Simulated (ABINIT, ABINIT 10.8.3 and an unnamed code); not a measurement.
# Excitons of AgBr (Bromargyrite) on ever denser meshes

Aim: follow the lowest exciton of AgBr (Bromargyrite) as the mesh is refined.

Calculated with ABINIT 10.8.3 and the unnamed code; PBE and many-body steps on it, plane waves.

This is a report of a sequence of runs, with most program output left out.

## (1) Starting point

Symmetry: Fm-3m, No. 225, cubic system. Conventional cell: a = 5.774 Å, b = 5.774 Å, c = 5.774 Å, α = 90.00°, β = 90.00°, γ = 90.00°. Nearest to Ag lie 6 Br at 2.89 Å. Br has 6 Ag at 2.89 Å nearest. Farther neighbours and most contacts between anions are not listed.

The cell and positions come from the Crystallography Open Database and are kept as given unless a step says otherwise.

## (2) Empty states on the mesh, 4×4×4 mesh, 114 bands

This step: ABINIT 10.8.3; DFT, PBE, plane waves, norm-conserving pseudopotentials.

The sums over transitions need many empty states on a uniform mesh; this step solves for them.

run.abi reads:

```
acell 3*1.0 Angstrom
rprim 
  0.000000000000 2.887250000000 2.887250000000
  2.887250000000 0.000000000000 2.887250000000
  2.887250000000 2.887250000000 0.000000000000
ntypat 2
znucl 47 35
natom 2
typat 1 2
xred 
  0.000000000000 0.000000000000 0.000000000000
  0.500000000000 0.500000000000 0.500000000000
pp_dirpath "pseudos"
pseudos "Ag.upf, Br.upf"
ecut 37
ngkpt 4 4 4
nshiftk 1
shiftk 0 0 0
kptopt 1
chksymbreak 0
irdden 1
istwfk *1
nband 114
prtvol 0
optdriver 6
gwr_task "HDIAGO"
paral_kgb 0
occopt 1
indata_prefix "in"
outdata_prefix "out"
tmpdata_prefix "tmp"
```

On the command line:

```bash
OMP_NUM_THREADS=1 mpirun -n 8 abinit run.abi > log
```

This step gave:

- gap: 0.6764 eV
- k of the valence top: 0.5, 0, 0
- k of the conduction bottom: 0, 0, 0
- least direct gap: 2.544 eV
- k points computed: 8
- lowest point of the top converged band, above the valence top: 80.8682 eV

On this mesh the gap is 0.676 eV.

The density comes from a self-consistent run that is not shown.

## (3) Screening, 4×4×4 mesh, 106 bands, screening to 149.7 eV

The RPA dielectric matrix is built and inverted for each q.

This step: RPA screening on PBE, plane waves, norm-conserving pseudopotentials.

run.abi: that of step 2 with these lines changed.

```diff
@@ -20,10 +20,11 @@
 chksymbreak 0
-irdden 1
 istwfk *1
-nband 114
-prtvol 0
-optdriver 6
-gwr_task "HDIAGO"
-paral_kgb 0
 occopt 1
+irdwfk 1
+optdriver 3
+nband 106
+ecuteps 5.5
+inclvkb 2
+awtr 1
+symchi 1
 indata_prefix "in"
```

Numbers from this step:

| Item | Value |
| --- | --- |
| ε∞ with local fields, on this mesh, along the program's q direction | 6.730 |
| the same without local fields | 7.269 |
| plasma frequency | 27.29 eV |
| plane waves in the screening matrix | 181 |

Local fields lower ε∞ by 7 %. On a Γ-centred mesh this coarse the value itself is usually too large, while a short band sum pulls it down.

## (4) Self-energy, 4×4×4 mesh, 106 bands, screening to 149.7 eV

The self-energy is evaluated for the states that the input lists, and the levels follow from it, in one-shot runs by the linearised quasiparticle equation.

This step: G0W0 on PBE, plane waves, norm-conserving pseudopotentials.

run.abi: that of step 3 with these lines changed.

```diff
@@ -23,8 +23,17 @@
 irdwfk 1
-optdriver 3
+optdriver 4
 nband 106
+gwcalctyp 0
+ecutsigx 37
+symsigma 1
+nkptgw 2
+kptgw 
+  0.5000000000 0.0000000000 0.0000000000
+  0.0000000000 0.0000000000 0.0000000000
+bdgw 
+  12 15
+  11 17
 ecuteps 5.5
-inclvkb 2
-awtr 1
-symchi 1
+irdscr 1
+ppmodel 1
 indata_prefix "in"
```

This step gave:

* G0W0 gap on the points computed: 1.602 eV
* starting gap on the mesh: 0.6764 eV
* k of the valence top: 0.5, 0, 0
* k of the conduction bottom: 0, 0, 0
* least direct G0W0 gap on the computed points: 3.660 eV

The gap on the mesh goes from 0.68 eV to 1.60 eV, a correction of +0.93 eV.

The gap opens by 0.926 eV; the next steps shift the empty bands rigidly by 0.926 eV. The least direct G0W0 gap is 3.660 eV, so this shift leaves the direct transitions −0.19 eV off.

## (5) Excitons

Optical absorption needs the electron-hole interaction, solved here in a basis of vertical transitions on the mesh.

This step: Bethe-Salpeter equation on PBE with a scissors shift, plane waves, norm-conserving pseudopotentials.

run.abi: that of step 4 with these lines changed.

```diff
@@ -23,17 +23,17 @@
 irdwfk 1
-optdriver 4
-nband 106
-gwcalctyp 0
-ecutsigx 37
-symsigma 1
-nkptgw 2
-kptgw 
-  0.5000000000 0.0000000000 0.0000000000
-  0.0000000000 0.0000000000 0.0000000000
-bdgw 
-  12 15
-  11 17
-ecuteps 5.5
+optdriver 99
+bs_calctype 1
+mbpt_sciss 0.926 eV
+bs_loband 6
+nband 15
+bs_exchange_term 1
+bs_coulomb_term 11
+bs_coupling 0
+bs_algorithm 1
+bs_freq_mesh 0 9 0.05 eV
+zcut 0.15 eV
+ecuteps 4
+ecutwfn 18.5
+inclvkb 2
 irdscr 1
-ppmodel 1
 indata_prefix "in"
```

This step gave:

```
direct gap of the transition levels                            : 3.470 eV
transitions in the window                                      : 1024
first strong exciton (over a fiftieth of the strongest listed) : 3.061 eV
lowest state                                                   : 3.061 eV
binding of the lowest state below the direct gap               : 0.4083 eV
Coulomb term of one mesh cell                                  : 0.4176 eV
```

The binding is 0.98 times the screened Coulomb term of one mesh cell (0.42 eV), so it is not shown settled.

The lowest state lies at 3.061 eV, 0.408 eV under the direct gap.

Lines within 3 meV are set at the lowest of them, and the highest group, which the list may cut short, is left out. Exciton lines, with heights relative to the strongest:

```tsv
position (eV)	lines merged	oscillator strength, relative
3.062	3	79
3.841	2	0.0
3.896	3	0.0
4.035	1	53
4.043	2	100
4.084	2	0.2
```

The ε₂ has structure finer than the step of the table below, so its rows give means over 0.25 eV, whole bins alone (the curve runs from 0 to 9 eV). Peaks (eV: height): BSE 3.050: 8.88, 4.050: 17.6, 4.950: 16.3; no electron-hole interaction 3.450: 6.10, 4.550: 13.7, 5.400: 17.9, 6.250: 8.59; Kohn-Sham, no shift 2.550: 6.19, 3.600: 13.6, 4.450: 17.7, 5.300: 8.71.

Mean over the three Cartesian directions of q; broadening 0.15 eV; transition window only. Limits: finite bands, cutoff and mesh; d shell near the gap, gap tends to lie low; no spin-orbit coupling; coarse k mesh; exciton not shown settled in the k mesh. Table of ε₂ by photon energy; means over each step:

```tsv
photon energy (eV)	BSE	no electron-hole interaction	Kohn-Sham, no shift
0.25	0.0183	0.0115	0.0233
0.50	0.0375	0.0235	0.0482
0.75	0.0589	0.0365	0.0768
1.00	0.0840	0.0509	0.112
1.25	0.115	0.0678	0.160
1.50	0.156	0.0882	0.231
1.75	0.214	0.114	0.356
2.00	0.304	0.149	0.635
2.25	0.466	0.199	1.63
2.50	0.832	0.279	4.96
2.75	2.12	0.430	2.91
3.00	6.90	0.810	1.70
3.25	4.50	2.43	2.87
3.50	2.50	5.11	9.30
3.75	4.81	2.20	10.8
4.00	14.2	1.82	5.47
4.25	9.22	3.95	8.45
4.50	4.95	11.4	15.9
4.75	8.51	8.91	9.18
5.00	14.6	5.20	6.46
5.25	8.29	11.5	7.74
5.50	5.14	14.7	4.69
5.75	5.79	7.43	2.86
6.00	3.67	6.74	2.51
6.25	2.47	7.56	2.08
6.50	2.36	3.67	1.62
6.75	1.96	2.81	1.51
7.00	1.31	2.37	2.46
7.25	1.14	1.93	3.15
7.50	1.95	1.51	2.99
7.75	2.79	1.66	2.72
8.00	2.72	2.85	2.10
8.25	2.50	3.07	1.95
8.50	2.35	2.97	2.71
8.75	1.79	2.62	1.91
```

## (6) Triplet (no exchange term)

run.abi: that of step 5 with these lines changed.

```diff
@@ -28,3 +28,3 @@
 nband 15
-bs_exchange_term 1
+bs_exchange_term 0
 bs_coulomb_term 11
@@ -32,3 +32,3 @@
 bs_algorithm 1
-bs_freq_mesh 0 9 0.05 eV
+bs_freq_mesh 0 7 0.05 eV
 zcut 0.15 eV
```

The lowest triplet lies at 3.044 eV; without spin-orbit coupling triplets are dark, so no spectrum is read.

## (7) Beyond Tamm-Dancoff

run.abi: that of step 6 with these lines changed.

```diff
@@ -28,5 +28,5 @@
 nband 15
-bs_exchange_term 0
+bs_exchange_term 1
 bs_coulomb_term 11
-bs_coupling 0
+bs_coupling 1
 bs_algorithm 1
```

This step gave:

```
direct gap of the transition levels              : 3.470 eV
transitions in the window                        : 1024
lowest state                                     : 3.06 eV
binding of the lowest state below the direct gap : 0.4097 eV
Coulomb term of one mesh cell                    : 0.4176 eV
```

The binding is 0.98 times the screened Coulomb term of one mesh cell (0.42 eV), so it is not shown settled.

The lowest state lies at 3.060 eV, 0.410 eV under the direct gap.

The ε₂ has structure finer than the step of the table below, so its rows give means over 0.2 eV, whole bins alone (the curve runs from 0 to 6.95 eV). Peaks (eV: height): BSE 3.05: 8.82, 4.05: 17.5, 4.95: 16.0; no electron-hole interaction 3.45: 6.10, 4.55: 13.7, 5.40: 17.9, 6.25: 8.59; Kohn-Sham, no shift 2.55: 6.19, 3.60: 13.6, 4.45: 17.7, 5.30: 8.71.

Mean over the three Cartesian directions of q; broadening 0.15 eV; transition window only. Limits: finite bands, cutoff and mesh; d shell near the gap, gap tends to lie low; no spin-orbit coupling; coarse k mesh; exciton not shown settled in the k mesh. The ε₂ by photon energy; means over each step:

```tsv
photon energy (eV)	BSE	no electron-hole interaction	Kohn-Sham, no shift
0.2	0.0144	0.00921	0.0185
0.4	0.0293	0.0186	0.0378
0.6	0.0452	0.0286	0.0589
0.8	0.0628	0.0392	0.0830
1.0	0.0830	0.0509	0.112
1.2	0.107	0.0641	0.149
1.4	0.136	0.0794	0.198
1.6	0.174	0.0976	0.271
1.8	0.226	0.120	0.390
2.0	0.300	0.149	0.625
2.2	0.418	0.187	1.24
2.4	0.630	0.241	3.53
2.6	1.10	0.325	5.15
2.8	2.60	0.473	2.28
3.0	7.15	0.794	1.67
3.2	5.46	1.78	2.35
3.4	2.59	4.89	5.58
3.6	2.75	4.00	12.4
3.8	5.84	1.86	9.54
4.0	14.8	1.79	5.27
4.2	10.6	3.05	6.60
4.4	5.77	8.30	14.9
4.6	4.89	12.4	14.1
4.8	10.2	7.61	7.68
5.0	14.7	5.01	6.45
5.2	9.39	9.11	7.50
5.4	5.24	16.5	6.67
5.6	5.16	11.5	3.33
5.8	5.80	6.49	2.83
6.0	3.51	6.74	2.50
6.2	2.39	8.01	2.19
6.4	2.46	5.05	1.78
6.6	2.14	2.96	1.46
6.8	1.82	2.78	1.58
```

## (8) RPA with local fields (no direct term)

run.abi: that of step 7 with these lines changed.

```diff
@@ -29,6 +29,6 @@
 bs_exchange_term 1
-bs_coulomb_term 11
-bs_coupling 1
-bs_algorithm 1
-bs_freq_mesh 0 7 0.05 eV
+bs_coulomb_term 0
+bs_coupling 0
+bs_algorithm 2
+bs_freq_mesh 0 9 0.05 eV
 zcut 0.15 eV
@@ -38,2 +38,4 @@
 irdscr 1
+bs_haydock_niter 300
+bs_haydock_tol -0.02 0
 indata_prefix "in"
```

This step gave:

```
direct gap of the transition levels : 3.470 eV
transitions in the window           : 1024
```

## (9) Dielectric constant by perturbation theory

This step: unnamed code; DFT, PBE, linear response to an electric field, plane waves, PAW.

ε∞ sets how strongly the crystal screens. Perturbation theory gives it with local fields and without a sum over empty bands.

input.yaml reads:

```yaml
crystal:
  lattice:
    - [0.0, 2.88725, 2.88725]
    - [2.88725, 0.0, 2.88725]
    - [2.88725, 2.88725, 0.0]
  atoms:
    - { symbol: Ag, position: [0.0, 0.0, 0.0] }
    - { symbol: Br, position: [0.5, 0.5, 0.5] }
kpoints:
  mp_grid: { grid: [6, 6, 6] }
hamiltonian:
  xc: pbe
scf:
  occupations: { method: fixed }
dielectric: {}
```

On the command line:

```bash
dft run input.yaml --threads 8 --pin off --max-ram 14745MiB --backend cpu --events-out ev --progress --plain --runs-dir out
```

Run time: 4.3 s. Hardware: 8 threads; peak memory 0.43 GiB.

The field response gives a mean ε∞ of 6.06, which the model screening below takes as its input.

## (10) Model screening

This step: ABINIT 10.8.3; Bethe-Salpeter equation on PBE with a scissors shift, plane waves, norm-conserving pseudopotentials.

run.abi: that of step 8 with these lines changed.

```diff
@@ -29,3 +29,3 @@
 bs_exchange_term 1
-bs_coulomb_term 0
+bs_coulomb_term 21
 bs_coupling 0
@@ -37,3 +37,4 @@
 inclvkb 2
-irdscr 1
+mdf_epsinf 6.06
+irdden 1
 bs_haydock_niter 300
```

On the command line:

```bash
OMP_NUM_THREADS=1 mpirun -n 8 abinit run.abi > log
```

Numbers from this step:

```
direct gap of the transition levels : 3.470 eV
transitions in the window           : 1024
Coulomb term of one mesh cell       : 0.4640 eV
```

## (11) Empty states on the mesh, 6×6×6 mesh, 27 bands

This step: DFT, PBE, plane waves, norm-conserving pseudopotentials.

run.abi reads:

```
acell 3*1.0 Angstrom
rprim 
  0.000000000000 2.887250000000 2.887250000000
  2.887250000000 0.000000000000 2.887250000000
  2.887250000000 2.887250000000 0.000000000000
ntypat 2
znucl 47 35
natom 2
typat 1 2
xred 
  0.000000000000 0.000000000000 0.000000000000
  0.500000000000 0.500000000000 0.500000000000
pp_dirpath "pseudos"
pseudos "Ag.upf, Br.upf"
ecut 37
ngkpt 6 6 6
nshiftk 1
shiftk 0.11 0.21 0.31
kptopt 3
chksymbreak 0
iscf -2
irdden 1
istwfk *1
nband 27
nbdbuf 4
tolwfr 1e-09
nstep 60
prtvol 0
indata_prefix "in"
outdata_prefix "out"
tmpdata_prefix "tmp"
```

Numbers from this step:

| Property | Result |
| --- | --- |
| gap | 0.8234 eV |
| k of the valence top | -0.4817, -0.465, -0.4483 |
| k of the conduction bottom | 0.0183, 0.035, 0.0517 |
| least direct gap | 2.582 eV |
| k points computed | 216 |
| lowest point of the top converged band, above the valence top | 13.52 eV |

On this mesh the gap is 0.823 eV.

## (12) Denser, shifted k mesh (6×6×6)

This step: Bethe-Salpeter equation on PBE with a scissors shift, plane waves, norm-conserving pseudopotentials.

run.abi: that of step 11 with these lines changed.

```diff
@@ -20,10 +20,23 @@
 chksymbreak 0
-iscf -2
+istwfk *1
+occopt 1
+irdwfk 1
+optdriver 99
+bs_calctype 1
+mbpt_sciss 0.926 eV
+bs_loband 6
+nband 15
+bs_exchange_term 1
+bs_coulomb_term 21
+bs_coupling 0
+bs_algorithm 2
+bs_freq_mesh 0 10 0.1 eV
+zcut 0.15 eV
+ecuteps 3
+ecutwfn 18.5
+inclvkb 2
+mdf_epsinf 6.06
 irdden 1
-istwfk *1
-nband 27
-nbdbuf 4
-tolwfr 1e-09
-nstep 60
-prtvol 0
+bs_haydock_niter 300
+bs_haydock_tol -0.02 0
 indata_prefix "in"
```

Numbers from this step:

- direct gap of the transition levels: 3.507 eV
- transitions in the window: 3456
- Coulomb term of one mesh cell: 0.3094 eV

Mean over the three Cartesian directions of q; broadening 0.15 eV; transition window only. Limits: finite bands, cutoff and mesh; d shell near the gap, gap tends to lie low; no spin-orbit coupling; exciton not shown settled in the k mesh. Table of ε₂ by photon energy; read off at these points:

```tsv
photon energy (eV)	BSE	no electron-hole interaction	Kohn-Sham, no shift
0.00	0	0	0
0.50	0.0261	0.0167	0.0313
1.00	0.0568	0.0356	0.0700
1.50	0.0996	0.0597	0.13
2.00	0.172	0.0950	0.262
2.50	0.337	0.157	1.10
3.00	1.18	0.311	2.58
3.50	3.72	1.49	3.98
4.00	5.90	2.79	7.59
4.50	9.95	4.23	10.3
4.70	11.9	5.72	9.86
5.00	10.00	8.12	7.38
5.40	6.41	10.4	4.29
5.50	5.60	10.2	4.34
6.00	3.33	6.45	3.73
6.50	3.40	4.45	3.94
7.00	3.21	3.56	3.30
7.50	2.61	4.04	2.97
8.00	2.41	3.22	2.36
8.50	2.17	2.76	2.02
9.00	1.66	2.32	1.64
9.50	1.39	1.96	1.58
10.00	1.54	1.56	1.25
```

## (13) Empty states on the mesh, 8×8×8 mesh, 27 bands

This step: DFT, PBE, plane waves, norm-conserving pseudopotentials.

run.abi reads:

```
acell 3*1.0 Angstrom
rprim 
  0.000000000000 2.887250000000 2.887250000000
  2.887250000000 0.000000000000 2.887250000000
  2.887250000000 2.887250000000 0.000000000000
ntypat 2
znucl 47 35
natom 2
typat 1 2
xred 
  0.000000000000 0.000000000000 0.000000000000
  0.500000000000 0.500000000000 0.500000000000
pp_dirpath "pseudos"
pseudos "Ag.upf, Br.upf"
ecut 37
ngkpt 8 8 8
nshiftk 1
shiftk 0.11 0.21 0.31
kptopt 3
chksymbreak 0
iscf -2
irdden 1
istwfk *1
nband 27
nbdbuf 4
tolwfr 1e-09
nstep 60
prtvol 0
indata_prefix "in"
outdata_prefix "out"
tmpdata_prefix "tmp"
```

Numbers from this step:

| Quantity | Value |
| --- | --- |
| gap | 0.7603 eV |
| k of the valence top | -0.4862, -0.4737, -0.4612 |
| k of the conduction bottom | 0.0138, 0.0263, 0.0388 |
| least direct gap | 2.564 eV |
| k points computed | 512 |
| lowest point of the top converged band, above the valence top | 13.32 eV |

On this mesh the gap is 0.760 eV.

[end of part 1 of 2]

[Paths, hosts, dates, memory and timing lines, banners, echoed tables and standing remarks are left out of the program output.]

[Logs are printed without paths, hosts, clocks, repeated set-up lines and the standing remarks that a program may print on its own settings, such as how far it seeks lower states.]

[Runs of the session that timed out or met a known fault of the program may be left out.]

[Hosts, paths, dates, database ids (printed as entryN), source tags and the programs' standing remarks are cut or masked in the printed files.]

[G0W0 gaps are taken among the corrected bands and points alone; a level outside them can change the order at an edge.]

[Where the unnamed code stands beside ABINIT at settings called matched, ABINIT's density can come from a denser mesh and the files from another edition; pairs whose starting gaps differed by over 0.03 eV were left out, so agreement reads better than it is.]
